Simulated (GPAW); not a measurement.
# Cost against accuracy in the optics of ZnS, part 2 of 2

Aim: to see which settings the spectrum of ZnS depends on, and what each costs. The cell comes from an older database entry, whose edges can differ from later determinations, mostly by under a per cent.

GPAW 26.7.0; DFT, PBE, plane-wave PAW (GPAW data sets), scalar-relativistic, RPA, optical limit.

So far, electronic dielectric constant ε∞, mean over x, y and z (by symmetry where fewer were run): step 4 (dielectric function, RPA) 5.58.

The database entry behind the starting cell differs from later determinations by our own check (about 0.1 % short), so it need not match the best structure at ambient conditions.

## 8. Scissors of 1 eV

Input file df.py:

```python
from gpaw.response.df import DielectricFunction

df = DielectricFunction('full.gpw', frequencies={'type': 'nonlinear', 'domega0': 0.03, 'omega2': 8},
                        ecut=70,
                        eta=0.12,
                        nbands=33,
                        eshift=1,
                        txt='df.txt')
for direction in ['x']:
    df.get_dielectric_function(xc='RPA', direction=direction, filename=f'df_{direction}.csv')
```

Started as:

```sh
$ OMP_NUM_THREADS=1 python df.py
```

Numbers of over 12 decimals in the logs are rounded to 6 here.

Output:

```text
Using integrator: PointIntegrator
NonLinearFrequencyDescriptor(from 0.000 to 54.352 eV, 476 points)
Nonperiodic BCs:  [False False False]
Using integrator: PointIntegrator
NonLinearFrequencyDescriptor(from 0.000 to 54.352 eV, 476 points)
Nonperiodic BCs:  [False False False]

Calculating chi0 body with:
    Ground state adapter containing:
    Number of spins: 1
    Number of kpoints: 2197
    Number of irreducible kpoints: 84
    Number of completely occupied states: 9
    Number of partially occupied states: 9

    Linear response parametrization:
    q_c: [0.0, 0.0, 0.0]
[...]
Calculating chi0 optical extensions with:
    Ground state adapter containing:
    Number of spins: 1
    Number of kpoints: 2197
    Number of irreducible kpoints: 84
    Number of completely occupied states: 9
    Number of partially occupied states: 9

    Linear response parametrization:
    Number of frequency points: 476
    Planewave cutoff: 70.0
    Number of bands: 33
    Number of planewaves: 59
    Broadening (eta): 0.12
Integrating chi0 head and wings.

Symmetries of q_c:
    Direct symmetries (Uq -> q): 24
    Indirect symmetries (TUq -> q): 24
In total 48 allowed symmetries.

84 groups of equivalent kpoints. 96.176604% reduction.

Integral kind: spectral function wings
```

It took 12 s on 1 thread of Arm Neoverse V1, shared host; peak memory 0.3 GiB.

This step gave:

- electronic dielectric constant ε∞, mean over x, y and z (by symmetry where fewer were run): 4.938
- main peak of Im epsilon, first axis: 6.938 eV

The runs together. The Im ε by photon energy; read off at these points:

```csv
photon energy (eV),base run,scissors of 1 eV
0.00,0,0
0.50,0.0201,0.0108
1.00,0.0451,0.0227
1.50,0.0880,0.0376
2.00,0.339,0.0590
2.50,1.03,0.0993
3.00,1.30,0.349
3.50,2.18,1.04
4.00,3.06,1.30
4.50,5.69,2.18
4.61,6.38,2.33
5.00,4.82,3.09
5.50,5.30,5.71
5.92,12.3,5.08
6.00,11.7,4.85
6.33,10.8,5.69
6.50,8.07,5.33
6.93,4.79,12.4
7.00,4.75,11.8
7.50,6.06,8.12
7.61,6.27,6.63
8.00,5.65,4.74
8.50,5.07,6.11
9.00,3.66,5.68
9.50,2.95,5.12
10.00,2.37,3.70
10.50,2.39,2.99
11.00,2.13,2.39
11.50,1.77,2.42
12.00,1.53,2.16
12.50,1.65,1.80
13.00,1.31,1.55
13.50,1.18,1.67
```

ε∞ goes from 5.58 to 4.94 and the main peak goes from 5.94 to 6.94 eV, at about the same cost with the bands' step included (this step alone took 12 s, against 13 s).

The most distinct maxima of the Im ε (base run) lie at 4.61, 5.92 and 7.61 eV, the highest at 5.92 eV. 

## 9. Scissors of 1.5 eV

df.py: that of step 8 with these lines changed.

```diff
@@ -6,3 +6,3 @@
                         nbands=33,
-                        eshift=1,
+                        eshift=1.5,
                         txt='df.txt')
```

Started as:

```sh
$ OMP_NUM_THREADS=1 python df.py
```

Output:

```text
Using integrator: PointIntegrator
NonLinearFrequencyDescriptor(from 0.000 to 54.352 eV, 476 points)
Nonperiodic BCs:  [False False False]
Using integrator: PointIntegrator
NonLinearFrequencyDescriptor(from 0.000 to 54.352 eV, 476 points)
Nonperiodic BCs:  [False False False]

Calculating chi0 body with:
    Ground state adapter containing:
    Number of spins: 1
    Number of kpoints: 2197
    Number of irreducible kpoints: 84
    Number of completely occupied states: 9
    Number of partially occupied states: 9

    Linear response parametrization:
    q_c: [0.0, 0.0, 0.0]
[...]
Calculating chi0 optical extensions with:
    Ground state adapter containing:
    Number of spins: 1
    Number of kpoints: 2197
    Number of irreducible kpoints: 84
    Number of completely occupied states: 9
    Number of partially occupied states: 9

    Linear response parametrization:
    Number of frequency points: 476
    Planewave cutoff: 70.0
    Number of bands: 33
    Number of planewaves: 59
    Broadening (eta): 0.12
Integrating chi0 head and wings.

Symmetries of q_c:
    Direct symmetries (Uq -> q): 24
    Indirect symmetries (TUq -> q): 24
In total 48 allowed symmetries.

84 groups of equivalent kpoints. 96.176604% reduction.

Integral kind: spectral function wings
```

Elapsed: 12 s, on 1 thread; peak memory 0.3 GiB.

This step gave:

```
electronic dielectric constant ε∞, mean over x, y and z (by symmetry where fewer were run) : 4.688
main peak of Im epsilon, first axis                                                        : 7.440 eV
```

The runs together. Table of Im ε by photon energy; read off at these points:

| photon energy (eV) | base run | scissors of 1.5 eV |
| --- | --- | --- |
| 0.00 | 0 | 0 |
| 0.50 | 0.0201 | 0.00837 |
| 1.00 | 0.0451 | 0.0175 |
| 1.50 | 0.0880 | 0.0282 |
| 2.00 | 0.339 | 0.0421 |
| 2.50 | 1.03 | 0.0628 |
| 3.00 | 1.30 | 0.103 |
| 3.50 | 2.18 | 0.352 |
| 4.00 | 3.06 | 1.04 |
| 4.50 | 5.69 | 1.31 |
| 4.61 | 6.38 | 1.39 |
| 5.00 | 4.82 | 2.17 |
| 5.50 | 5.30 | 3.09 |
| 5.92 | 12.3 | 5.04 |
| 6.00 | 11.7 | 5.73 |
| 6.33 | 10.8 | 5.11 |
| 6.50 | 8.07 | 4.84 |
| 7.00 | 4.75 | 5.35 |
| 7.44 | 6.18 | 12.4 |
| 7.50 | 6.06 | 11.8 |
| 7.61 | 6.27 | 9.79 |
| 8.00 | 5.65 | 8.16 |
| 8.50 | 5.07 | 4.74 |
| 9.00 | 3.66 | 6.14 |
| 9.50 | 2.95 | 5.71 |
| 10.00 | 2.37 | 5.12 |
| 10.50 | 2.39 | 3.71 |
| 11.00 | 2.13 | 3.00 |
| 11.50 | 1.77 | 2.41 |
| 12.00 | 1.53 | 2.42 |
| 12.50 | 1.65 | 2.17 |
| 13.00 | 1.31 | 1.81 |
| 13.50 | 1.18 | 1.56 |

ε∞ goes from 5.58 to 4.69 and the main peak goes from 5.94 to 7.44 eV, at about the same cost with the bands' step included (this step alone took 12 s, against 13 s).

The most distinct maxima of the Im ε (base run) lie at 4.61, 5.92 and 7.61 eV, the highest at 5.92 eV. 

## 10. Cost and result

Times include the step that made the bands; memory is that of the last step alone.

Times are for 1 thread of Arm Neoverse V1, shared host. Results by setting:

```csv
no.,run,"electronic dielectric constant ε∞, mean over x, y and z (by symmetry where fewer were run)","main peak of Im epsilon, first axis (eV)",time,memory (GiB)
1,"dielectric function, RPA",5.576,5.936,3.4 min,0.3
2,scissors of 0.25 eV,5.394,6.187,3.4 min,0.3
3,scissors of 0.5 eV,5.229,6.440,3.4 min,0.3
4,scissors of 0.75 eV,5.077,6.689,3.4 min,0.3
5,scissors of 1 eV,4.938,6.938,3.4 min,0.3
6,scissors of 1.5 eV,4.688,7.440,3.4 min,0.3
```

## 11. Results

| Quantity | Value |
| --- | --- |
| electronic dielectric constant ε∞, mean over x, y and z (by symmetry where fewer were run) (RPA) | 5.58 |
| main peak of Im epsilon, first axis | 5.94 eV |

In words: ε∞ moves most in “scissors of 1.5 eV” (-16 %), “scissors of 1 eV” (-11 %) and “scissors of 0.75 eV” (-9 %). On the mesh the gap is 2.10 eV and the least direct gap 2.10 eV. Across the runs of step 10 the electronic dielectric constant ε∞, mean over x, y and z (by symmetry where fewer were run) runs from 4.69 (scissors of 1.5 eV) to 5.58 (dielectric function, RPA). Excitons and phonon-assisted transitions are missing; PBE gaps are as a rule too small, which pulls the onset down and ε∞ up. The sum runs over mesh points, so small or evenly spaced maxima can still be ripples of the mesh. In this version of GPAW the matrix elements of the optical limit are incomplete, which can lower ε − 1 by up to a tenth where first-row anions or d states rule, and shift it by more in d metals.

[Machine, clock and banner lines and Python warnings are left out of the logs.]

[Logs are printed without paths, hosts, clocks, repeated set-up lines and the standing remarks that a program may print on its own settings, such as how far it seeks lower states.]

[Hosts, paths, dates, database ids (printed as entryN), source tags and the programs' standing remarks are cut or masked in the printed files.]
